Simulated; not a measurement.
**Li2MnP2O7: paramagnetic NMR shifts**

Aim: the shifts that the unpaired electrons of Mn give to the NMR lines of 7Li, 31P and 17O in Li2MnP2O7 at 340 K.

Calculated with an electronic-structure code; DFT, PBEsol+U, plane-wave PAW, default files (PAW set soft_2), collinear spin, scalar-relativistic.

## Step 1: The starting structure

It takes space group C2/c (No. 15, monoclinic). Conventional cell: a = 15.609 Å, b = 5.030 Å, c = 9.021 Å, α = 90.00°, β = 114.80°, γ = 90.00°. Mn has 4 O at 2.07 to 2.08 Å nearest. Nearest to P lie 4 O at 1.51 to 1.65 Å. Nearest to O lie 1 P at 1.51 Å and 2 Li at 1.94 to 1.96 Å. Nearest to O lie 1 P at 1.54 Å and 1 Li at 2.00 Å and 1 Mn at 2.08 Å. Nearest to O lie 2 P at 1.65 Å. Nearest to O lie 1 P at 1.54 Å and 1 Li at 1.99 Å and 1 Mn at 2.07 Å. Farther neighbours and most contacts between anions are not listed.

The cell is a computed entry of the Materials Project; it need not be the form that is stable at ambient conditions. The atoms were relaxed beforehand at this level of theory at fixed cell, with all moments parallel.

## Step 2: Saturated spin state

With all Mn moments parallel, the spin density at each nucleus is that of the fully magnetised paramagnet. A Hubbard U holds the open shell closer to the ion than the plain functional does, which changes how much spin reaches the ligands.

Input file input.yaml:

```yaml
crystal:
  lattice:
    - [7.804342, -2.514845, 0.0]
    - [7.804342, 2.514845, 0.0]
    - [-3.784468, 0.0, 8.188948]
  atoms:
    - { symbol: Mn, position: [0.5, 0.5, 0.0], spin: 5.0 }
    - { symbol: Mn, position: [0.5, 0.5, 0.5], spin: 5.0 }
    - { symbol: P, position: [0.2383225598, 0.9681956035, 0.313834208] }
    - { symbol: P, position: [0.0318043965, 0.7616774402, 0.186165792] }
    - { symbol: P, position: [0.7616774402, 0.0318043965, 0.686165792] }
    - { symbol: P, position: [0.9681956035, 0.2383225598, 0.813834208] }
    - { symbol: O, position: [0.9037131765, 0.7440148396, 0.6111434805] }
    - { symbol: O, position: [0.2559851604, 0.0962868235, 0.8888565195] }
    - { symbol: O, position: [0.8448507484, 0.3697192425, 0.6617750087] }
    - { symbol: O, position: [0.0156188858, 0.9843811142, 0.75] }
    - { symbol: O, position: [0.0962868235, 0.2559851604, 0.3888565195] }
    - { symbol: O, position: [0.3697192425, 0.8448507484, 0.1617750087] }
    - { symbol: O, position: [0.9843811142, 0.0156188858, 0.25] }
    - { symbol: O, position: [0.1551492516, 0.6302807575, 0.3382249913] }
    - { symbol: O, position: [0.7440148396, 0.9037131765, 0.1111434805] }
    - { symbol: O, position: [0.4521806556, 0.7527225259, 0.4346746128] }
    - { symbol: O, position: [0.7527225259, 0.4521806556, 0.9346746128] }
    - { symbol: O, position: [0.5478193444, 0.2472774741, 0.5653253872] }
    - { symbol: O, position: [0.2472774741, 0.5478193444, 0.0653253872] }
    - { symbol: O, position: [0.6302807575, 0.1551492516, 0.8382249913] }
    - { symbol: Li, position: [0.4526872623, 0.1656604109, 0.9490913419] }
    - { symbol: Li, position: [0.8343395891, 0.5473127377, 0.5509086581] }
    - { symbol: Li, position: [0.1656604109, 0.4526872623, 0.4490913419] }
    - { symbol: Li, position: [0.5473127377, 0.8343395891, 0.0509086581] }
magnetization:
  spin_polarized: true
kpoints:
  mp_grid: { grid: [5, 5, 3] }
scf:
  lower_state_search: "off"
  occupations: { method: fermi_dirac, width: 0.02 }
hamiltonian:
  xc: pbesol
  hubbard: [{ species: Mn, l: d, u_eff: 3.9 }]
output:
  efg:
    contact_densities: true
    quadrupole_moments_barn: { Mn: 0.33, O: -0.02558, Li: -0.0401 }
  forces: false
  write_density: true
  write_potential: true
  elf: true
  volumetric_format: npy
```

Launch:

```console
$ dft run input.yaml --threads 4 --pin off --max-ram 16384MiB --backend cpu --events-out ev --progress --plain --runs-dir out
```

Numbers of over 12 decimals in the logs are rounded to 6 here.

The log of the run:

```text
[a pick of lines, long numbers rounded; other set-up, energy and force rows are left out]
Functional definition: PBEsol
Crystal: 24 atoms, lattice volume = 321.444 Å³
Basis set: ecut = 420 eV, 6297 PW (Γ)
Symmetry: 4 space group operations
Magnetic group: BNS 15.85 (UNI 92), of the structure as read, at distance tolerance 6.9e-5 Å
k-points: 24 of 75
Functional: x = pbesol(κ = 0.804, μ = 0.123457), c = pbesol(β = 0.046)
SCF iter   1: F=—  HF=-19409.361218 eV  |F-HF|=—  |Δ(HF+E_count)|=         —  Δρ=2.86e-1 (↑8.21e-2 ↓2.86e-1)  dr2=5.29e2  dr2_m=3.65e1  M=3.187 μB ∫|m|=3.274 μB  β_m=0.30  ethr=3.10e-3  ⟨swp⟩=6.9  Hψ=22442  notcnv=0  defer=268
preconditioner: auto → Kerker (q_TF=auto, 2.392 Å⁻¹)  [metal: Δε(μ)=0.001 eV  Ē_g=15.155 eV  σ=0.020 eV  W_gap=0.01  n_scr=68 (ndim 8)  ℏωp=22.9 eV  f_vac=0.050  D(μ)=18.44/eV (n_scr^D=182)]
SCF iter   2: F=—  HF=-19385.918183 eV  |F-HF|=—  |Δ(HF+E_count)|=    2.34e1  Δρ=6.03e-2 (↑6.03e-2 ↓5.44e-2)  dr2=3.16e1  dr2_m=2.08e-1  M=10.000 μB ∫|m|=10.008 μB  β_m=0.30  ethr=3.10e-3  ⟨swp⟩=6.2  Hψ=13908  notcnv=0  defer=963
preconditioner: auto → Resta (q_TF=auto, 2.392 Å⁻¹)  ε∞=3.1  [insulator: Δε(μ)=2.443 eV  Ē_g=15.813 eV  σ=0.020 eV  W_gap=1.00  n_scr=68 (ndim 8)  ℏωp=22.9 eV  f_vac=0.048  D(μ)=0.00/eV (n_scr^D=0)  ε∞_Penn≈3.1]
SCF iter   3: F=—  HF=-19378.459702 eV  |F-HF|=—  |Δ(HF+E_count)|=    7.46e0  Δρ=3.11e-2 (↑2.87e-2 ↓3.11e-2)  dr2=8.68e0  dr2_m=7.24e-2  M=10.000 μB ∫|m|=10.009 μB  β_m=0.30  ethr=3.10e-3  ⟨swp⟩=4.4  Hψ=10021  notcnv=0  defer=975
SCF iter   4: F=—  HF=-19376.978494 eV  |F-HF|=—  |Δ(HF+E_count)|=    1.48e0  Δρ=1.91e-2 (↑1.53e-2 ↓1.91e-2)  dr2=2.70e0  dr2_m=8.81e-2  M=10.000 μB ∫|m|=10.010 μB  β_m=0.45  ethr=3.10e-3  ⟨swp⟩=3.2  Hψ=9781  notcnv=0  defer=968
SCF iter   5: F=—  HF=-19376.996865 eV  |F-HF|=—  |Δ(HF+E_count)|=   1.84e-2  Δρ=7.46e-3 (↑6.22e-3 ↓7.46e-3)  dr2=4.46e-1  dr2_m=2.37e-2  M=10.000 μB ∫|m|=10.015 μB  β_m=0.65  ethr=1.85e-3  ⟨swp⟩=3.6  Hψ=8850  notcnv=0  defer=974
SCF iter   6: F=—  HF=-19377.121794 eV  |F-HF|=—  |Δ(HF+E_count)|=   1.25e-1  Δρ=1.41e-3 (↑1.41e-3 ↓1.09e-3)  dr2=2.42e-2  dr2_m=4.12e-4  M=10.000 μB ∫|m|=10.020 μB  β_m=0.78  ethr=3.05e-4  ⟨swp⟩=4.5  Hψ=8368  notcnv=0  defer=974
SCF iter   7: F=—  HF=-19377.140631 eV  |F-HF|=—  |Δ(HF+E_count)|=   1.88e-2  Δρ=9.28e-4 (↑9.28e-4 ↓9.09e-4)  dr2=9.64e-3  dr2_m=2.19e-5  M=10.000 μB ∫|m|=10.020 μB  β_m=0.71  ethr=1.66e-5  ⟨swp⟩=4.2  Hψ=8787  notcnv=0  defer=983
SCF iter   8: F=—  HF=-19377.142335 eV  |F-HF|=—  |Δ(HF+E_count)|=   1.70e-3  Δρ=3.09e-4 (↑3.05e-4 ↓3.09e-4)  dr2=1.51e-3  dr2_m=1.92e-6  M=10.000 μB ∫|m|=10.020 μB  β_m=0.85  ethr=6.61e-6  ⟨swp⟩=3.1  Hψ=7320  notcnv=0  defer=983
SCF iter   9: F=—  HF=-19377.144547 eV  |F-HF|=—  |Δ(HF+E_count)|=   2.21e-3  Δρ=1.90e-4 (↑1.90e-4 ↓1.23e-4)  dr2=2.08e-4  dr2_m=1.32e-5  M=10.000 μB ∫|m|=10.020 μB  β_m=0.75  ethr=1.03e-6  ⟨swp⟩=3.2  Hψ=7038  notcnv=0  defer=983
SCF iter  10: F=—  HF=-19377.144746 eV  |F-HF|=—  |Δ(HF+E_count)|=   1.99e-4  Δρ=3.81e-5 (↑3.81e-5 ↓3.60e-5)  dr2=2.02e-5  dr2_m=6.61e-8  M=10.000 μB ∫|m|=10.019 μB  β_m=0.74  ethr=1.42e-7  ⟨swp⟩=2.7  Hψ=7907  notcnv=0  defer=983
SCF iter  11: F=—  HF=-19377.144973 eV  |F-HF|=—  |Δ(HF+E_count)|=   2.27e-4  Δρ=1.54e-5 (↑1.54e-5 ↓1.19e-5)  dr2=2.70e-6  dr2_m=5.80e-8  M=10.000 μB ∫|m|=10.019 μB  β_m=0.87  ethr=1.39e-8  ⟨swp⟩=2.9  Hψ=7191  notcnv=0  defer=983
SCF iter  12: F=—  HF=-19377.144980 eV  |F-HF|=—  |Δ(HF+E_count)|=   6.95e-6  Δρ=1.31e-5 (↑1.31e-5 ↓1.31e-5)  dr2=1.77e-6  dr2_m=1.38e-9  M=10.000 μB ∫|m|=10.019 μB  β_m=0.72  ethr=1.85e-9  ⟨swp⟩=2.8  Hψ=7055  notcnv=0  defer=983
SCF iter  13: F=—  HF=-19377.144980 eV  |F-HF|=—  |Δ(HF+E_count)|=   1.83e-7  Δρ=2.69e-6 (↑2.53e-6 ↓2.69e-6)  dr2=1.04e-7  dr2_m=9.82e-10  M=10.000 μB ∫|m|=10.019 μB  β_m=0.74  ethr=1.21e-9  ⟨swp⟩=2.3  Hψ=6892  notcnv=0  defer=983
SCF iter  14: F=-19377.144980 eV  HF=-19377.144980 eV  |F-HF|=8.28e-9  |Δ(HF+E_count)|=   1.43e-7  Δρ=1.75e-6 (↑1.75e-6 ↓7.09e-7)  dr2=1.30e-8  dr2_m=1.61e-9  M=10.000 μB ∫|m|=10.019 μB  ethr=6.85e-11  ⟨swp⟩=16.3  Hψ=27244  notcnv=0
SCF 1 converged in 14 iterations: F = -19377.144980 eV  dr2 = 1.30e-8
SCF converged after 14 iterations
Magnetization: 10.0000 μB (78.0000 up, 68.0000 down)
Absolute magnetization: 10.0204 μB (∫|ρ↑−ρ↓|, with the PAW one-centre terms)
Per-site moments (μB) at R_I (Å): [(4.111218, 0.852035), (4.111218, 0.852035), (0.00359358, 0.622108), (0.00359358, 0.622108), (0.00359358, 0.622108), (0.00359358, 0.622108), (0.00351358, 0.622108), (0.00351358, 0.622108), (0.017541, 0.634818), (0.00371978, 0.680935), (0.00351358, 0.622108), (0.017541, 0.634818), (0.00371978, 0.680935), (0.017541, 0.634818), (0.00351358, 0.622108), (0.018386, 0.634473), (0.018386, 0.634473), (0.018386, 0.634473), (0.018386, 0.634473), (0.017541, 0.634818), (6.238272298602847e-5, 0.800199), (6.238272298479807e-5, 0.800199), (6.238272298558237e-5, 0.800199), (6.238272298578028e-5, 0.800199)]
Free energy (F): -19377.144980 eV
Fermi energy:    5.095359 eV
--- PAW observables at the nuclei: V_zz in 10²¹ V/m², potentials from the cell's mean, atoms counted from 1 ---
  atom   1  Mn V_zz =   +14.375828   η = 0.0195   by run symmetry: allowed   C_q = +114.7100 MHz
[...]
atom   6  P  V_zz =    +5.705661   η = 0.4158   by run symmetry: allowed
            electrostatic potential = -1486.871040 V   contact ρ = 15950.010793 e/Å³   contact ρ_s (e/Å³): all electrons +0.222638, valence +0.218769
  atom   7  O  V_zz =    +8.693994   η = 0.1972   by run symmetry: allowed   C_q = -5.3774 MHz
            electrostatic potential = -618.484165 V   contact ρ = 2142.348117 e/Å³   contact ρ_s (e/Å³): all electrons +0.038874, valence +0.045722
  atom   8  O  V_zz =    +8.693994   η = 0.1972   by run symmetry: allowed   C_q = -5.3774 MHz
            electrostatic potential = -618.484165 V   contact ρ = 2142.348117 e/Å³   contact ρ_s (e/Å³): all electrons +0.038874, valence +0.045722
  atom   9  O  V_zz =    +8.848538   η = 0.3871   by run symmetry: allowed   C_q = -5.4730 MHz
            electrostatic potential = -618.058223 V   contact ρ = 2142.271259 e/Å³   contact ρ_s (e/Å³): all electrons +0.345675, valence +0.373394
  atom  10  O  V_zz =   +12.129570   η = 0.6013   by run symmetry: allowed   C_q = -7.5024 MHz
            electrostatic potential = -616.852686 V   contact ρ = 2142.353982 e/Å³   contact ρ_s (e/Å³): all electrons +0.074788, valence +0.079750
  atom  11  O  V_zz =    +8.693994   η = 0.1972   by run symmetry: allowed   C_q = -5.3774 MHz
            electrostatic potential = -618.484165 V   contact ρ = 2142.348117 e/Å³   contact ρ_s (e/Å³): all electrons +0.038874, valence +0.045722
  atom  12  O  V_zz =    +8.848538   η = 0.3871   by run symmetry: allowed   C_q = -5.4730 MHz
            electrostatic potential = -618.058223 V   contact ρ = 2142.271259 e/Å³   contact ρ_s (e/Å³): all electrons +0.345675, valence +0.373394
  atom  13  O  V_zz =   +12.129570   η = 0.6013   by run symmetry: allowed   C_q = -7.5024 MHz
            electrostatic potential = -616.852686 V   contact ρ = 2142.353982 e/Å³   contact ρ_s (e/Å³): all electrons +0.074788, valence +0.079750
  atom  14  O  V_zz =    +8.848538   η = 0.3871   by run symmetry: allowed   C_q = -5.4730 MHz
            electrostatic potential = -618.058223 V   contact ρ = 2142.271259 e/Å³   contact ρ_s (e/Å³): all electrons +0.345675, valence +0.373394
  atom  15  O  V_zz =    +8.693994   η = 0.1972   by run symmetry: allowed   C_q = -5.3774 MHz
            electrostatic potential = -618.484165 V   contact ρ = 2142.348117 e/Å³   contact ρ_s (e/Å³): all electrons +0.038874, valence +0.045722
  atom  16  O  V_zz =    +9.163874   η = 0.3321   by run symmetry: allowed   C_q = -5.6681 MHz
            electrostatic potential = -618.060943 V   contact ρ = 2142.134778 e/Å³   contact ρ_s (e/Å³): all electrons +0.401066, valence +0.427829
  atom  17  O  V_zz =    +9.163874   η = 0.3321   by run symmetry: allowed   C_q = -5.6681 MHz
            electrostatic potential = -618.060943 V   contact ρ = 2142.134778 e/Å³   contact ρ_s (e/Å³): all electrons +0.401066, valence +0.427829
  atom  18  O  V_zz =    +9.163874   η = 0.3321   by run symmetry: allowed   C_q = -5.6681 MHz
            electrostatic potential = -618.060943 V   contact ρ = 2142.134778 e/Å³   contact ρ_s (e/Å³): all electrons +0.401066, valence +0.427829
  atom  19  O  V_zz =    +9.163874   η = 0.3321   by run symmetry: allowed   C_q = -5.6681 MHz
            electrostatic potential = -618.060943 V   contact ρ = 2142.134778 e/Å³   contact ρ_s (e/Å³): all electrons +0.401066, valence +0.427829
  atom  20  O  V_zz =    +8.848538   η = 0.3871   by run symmetry: allowed   C_q = -5.4730 MHz
            electrostatic potential = -618.058223 V   contact ρ = 2142.271259 e/Å³   contact ρ_s (e/Å³): all electrons +0.345675, valence +0.373394
  atom  21  Li V_zz =    -0.065714   η = 0.7171   by run symmetry: allowed   C_q = +0.0637 MHz
            electrostatic potential = -166.703380 V   contact ρ = 92.986764 e/Å³   contact ρ_s (e/Å³): all electrons +0.001163, valence +0.001123
  atom  22  Li V_zz =    -0.065714   η = 0.7171   by run symmetry: allowed   C_q = +0.0637 MHz
            electrostatic potential = -166.703380 V   contact ρ = 92.986764 e/Å³   contact ρ_s (e/Å³): all electrons +0.001163, valence +0.001123
  atom  23  Li V_zz =    -0.065714   η = 0.7171   by run symmetry: allowed   C_q = +0.0637 MHz
            electrostatic potential = -166.703380 V   contact ρ = 92.986764 e/Å³   contact ρ_s (e/Å³): all electrons +0.001163, valence +0.001123
  atom  24  Li V_zz =    -0.065714   η = 0.7171   by run symmetry: allowed   C_q = +0.0637 MHz
            electrostatic potential = -166.703380 V   contact ρ = 92.986764 e/Å³   contact ρ_s (e/Å³): all electrons +0.001163, valence +0.001123
--- Band table (eV; the first three rows and the last of 48) ---
  k-point 0 ↑: bands = ["-77.0367", "-77.0367", "-46.1227", "-46.1227", "-45.8259", "-45.8259", "-45.8090", "-45.8088", "-39.3768", "-39.3767", "-39.3556", "-39.3555", "-18.3451", "-18.2770", "-17.0885", "-17.0832", "-15.8203", "-15.7306", "-15.3414", "-15.1192", "-15.0997", "-15.0887", "-15.0240", "-14.9577", "-14.9545", "-14.9036", "-6.7154", "-6.6796", "-5.2782", "-4.1143", "-3.9604", "-3.8392", "-3.6286", "-3.144 [...]
  k-point 1 ↑: bands = ["-77.0367", "-77.0367", "-46.1227", "-46.1227", "-45.8259", "-45.8259", "-45.8089", "-45.8089", "-39.3767", "-39.3767", "-39.3556", "-39.3555", "-18.3284", "-18.2944", "-17.0874", "-17.0847", "-15.8035", "-15.7606", "-15.2763", "-15.1610", "-15.1107", "-15.0947", "-15.0037", "-14.9781", "-14.9357", "-14.9149", "-6.7068", "-6.6889", "-5.0905", "-4.5988", "-3.8965", "-3.8594", "-3.2318", "-3.079 [...]
  k-point 2 ↑: bands = ["-77.0367", "-77.0367", "-46.1227", "-46.1227", "-45.8259", "-45.8259", "-45.8090", "-45.8088", "-39.3767", "-39.3766", "-39.3557", "-39.3556", "-18.3318", "-18.2781", "-17.0866", "-17.0693", "-15.8199", "-15.7380", "-15.3310", "-15.1188", "-15.1091", "-15.0943", "-15.0126", "-14.9854", "-14.9670", "-14.9162", "-6.7497", "-6.6487", "-5.2098", "-4.1877", "-3.9585", "-3.8277", "-3.6533", "-3.098 [...]
  k-point 23 ↓: bands = ["-72.0523", "-72.0523", "-41.2657", "-41.2657", "-40.9079", "-40.9079", "-40.8915", "-40.8914", "-39.3764", "-39.3763", "-39.3554", "-39.3554", "-18.2914", "-18.2725", "-17.0447", "-17.0097", "-15.7628", "-15.7364", "-15.2018", "-15.1151", "-15.0436", "-15.0136", "-14.9746", "-14.9517", "-14.9084", "-14.9028", "-6.6756", "-6.6253", "-4.8092", "-4.4193", "-3.6540", "-3.4794", "-2.9733", "-2.89 [...]
Occupation matrices written to <dir>
```

Run time: 56 s. Hardware: 4 threads of Arm Neoverse V2, shared host; peak memory 2 GiB; 3.6 min of CPU time.

The cell holds 10.00 μB on 2 Mn, so S = 2.50. The contact field is B = (2μ₀/3) μB ρ_s, 7.769 T for 1 e/Å³, and A_iso = γB/(2πS) sums over all ions. The valence part leaves out the polarisation of the shells that the files keep in the core (H has none; for Li and Na most or all inner electrons count as valence):

| site | atom | atoms in cell | links to Mn | field (T) | valence part (T) | A_iso (MHz) |
| --- | --- | --- | --- | --- | --- | --- |
| Li | 21 | 4 | 1 Mn through links of 91° (2) | 0.00904 | 0.00872 | 0.0598 |
| P | 3 | 4 | 2 Mn through links of 123° (1) and 134° (1) | 1.73 | 1.70 | 11.9 |
| O(1) | 7 | 4 | no Mn within 3.2 Å | 0.302 | 0.355 | -0.698 |
| O(2) | 9 | 4 | bonded to 1 Mn at 2.08 Å | 2.69 | 2.90 | -6.20 |
| O(3) | 10 | 2 | no Mn within 3.2 Å | 0.581 | 0.620 | -1.34 |
| O(4) | 16 | 4 | bonded to 1 Mn at 2.07 Å | 3.12 | 3.32 | -7.20 |

Spin density in the ac plane of the conventional cell at fractional y = 0.135, with atoms of P and O and Li within 0.2 Å of it.

Values in e/Å³, 13 rows by 16 columns, each cell a mean:
```
0.00 0.00 0.00 0.00 0.00 0.00 0.01 0.30 0.25 0.01 0.00 0.00 0.00 0.00 0.00 0.00
0.00 0.00 0.00 0.00 0.00 0.00 0.01 0.08 0.03 0.00 0.00 0.00 0.00 0.00 0.00 0.00
0.00 0.00 0.00 0.00 0.00 0.00 0.00 0.01 0.00 0.00 0.00 0.00 0.00 0.00 0.00 0.00
0.00 0.00 0.00 0.00 0.00 0.00 0.00 0.00 0.00 0.00 0.00 0.00 0.00 0.00 0.00 0.00
0.00 0.00 0.00 0.00 0.00 0.00 0.00 0.01 0.05 0.02 0.00 0.00 0.00 0.00 0.00 0.00
0.00 0.00 0.00 0.00 0.00 0.00 0.00 0.11 0.28 0.03 0.00 0.00 0.00 0.00 0.00 0.00
0.00 0.00 0.00 0.00 0.00 0.00 0.01 0.32 0.39 0.01 0.01 0.00 0.00 0.00 0.00 0.00
0.00 0.00 0.00 0.00 0.00 0.00 0.00 0.12 0.06 0.02 0.01 0.00 0.00 0.00 0.00 0.00
0.00 0.00 0.00 0.00 0.00 0.00 0.00 0.01 0.00 0.01 0.00 0.00 0.00 0.00 0.00 0.00
0.00 0.00 0.00 0.00 0.00 0.00 0.00 0.00 0.00 0.00 0.00 0.00 0.00 0.00 0.00 0.00
0.00 0.00 0.00 0.00 0.00 0.00 0.00 0.00 0.01 0.00 0.00 0.00 0.00 0.00 0.00 0.00
0.00 0.00 0.00 0.00 0.00 0.00 0.02 0.02 0.08 0.00 0.00 0.00 0.00 0.00 0.00 0.00
0.00 0.00 0.00 0.00 0.00 0.01 0.01 0.20 0.39 0.02 0.00 0.00 0.00 0.00 0.00 0.00
```
Columns run along a (15.6 Å), rows up along c (9.0 Å), edges of the conventional cell, whose origin can differ from the input's. Atoms in or near the plane, at fractional coordinates: P at (0.90, 0.69), P at (0.10, 0.81), O at (0.60, 0.43), O at (0.40, 0.07), Li at (0.31, 0.45), Li at (0.69, 0.05).

(Continued in part 2 of 2.)

[Logs are printed without paths, hosts, clocks, repeated set-up lines and the standing remarks that a program may print on its own settings, such as how far it seeks lower states.]

[Hosts, paths, dates, database ids (printed as entryN), source tags and the programs' standing remarks are cut or masked in the printed files.]
